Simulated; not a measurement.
Entries from a set of simulations; values are calculated unless marked as measured.

## Relaxing glassy 77ZrO2-23SiO2 (mol %) (90 atoms)

The cell holds 90 atoms: 23 Zr, 7 Si and 60 O. Its edges and angles: a = 10.551 Å, b = 10.551 Å, c = 10.551 Å, α = 90.0°, β = 90.0°, γ = 90.0°. 90 atoms (23 Zr, 7 Si, 60 O) placed at random at 4.39 g/cm^3, melted at 4000 K for 10 ps at fixed volume with the Morse and Coulomb pair potential with partial charges (Pedone, Malavasi, Menziani, Cormack and Segre, J. Phys. Chem. B 110, 11780 (2006)). Quenched from 1800 K to 300 K at 50 K/ps and fixed volume, held 10 ps at zero pressure, then minimised at fixed cell.; then relaxed.

| Property | Result |
| --- | --- |
| method | Kohn-Sham DFT, r2SCAN, PAW (set soft_2), plane waves |
| program | unnamed code |
| settings of one run | cutoff 500 eV, 1×1×1 k-mesh, fixed occupations, threads 4, repeats 1×1×1, PAW set soft 2 |
| cost | 3 runs, 5.7 min in all on 4 threads of Arm Neoverse V2, shared host (the runs of this entry) |
| notes | One k-point samples the zone, so gaps and level spacings can miss the band edges. Between filled and empty levels lie 4.26 eV (at Γ alone); a semilocal functional tends to put such gaps too low. In a disordered cell it changes from sample to sample, and tail or defect levels can set it. Only the Γ point is sampled, in a cell whose shortest periodic width is 11 Å. |
| energy change in the relaxation | -36.13 meV/atom |
| r.m.s. displacement | 0.1599 Å |
| largest displacement | 0.3957 Å |
| free energy per atom | -1502.4920 eV/atom |
| pressure | -0.7151 GPa |
| r.m.s. force component | 0.00979 eV/Å |
| spacing of highest filled and lowest empty level | 4.257 eV |
| wall time of the 3 DFT runs | 5.7 min |

Relaxation lowers the energy by 36.1 meV/atom and moves atoms by 0.16 Å r.m.s.; the r.m.s. force component goes from 0.72 to 0.0098 eV/Å. By the final cutoffs 3 of 172 bonded pairs parted and 4 joined. First to last step the energy falls by 3.252 eV; the largest move, 0.40 Å, is that of Zr16.

[Hosts, paths, dates, database ids (printed as entryN), source tags and the programs' standing remarks are cut or masked in the printed files.]
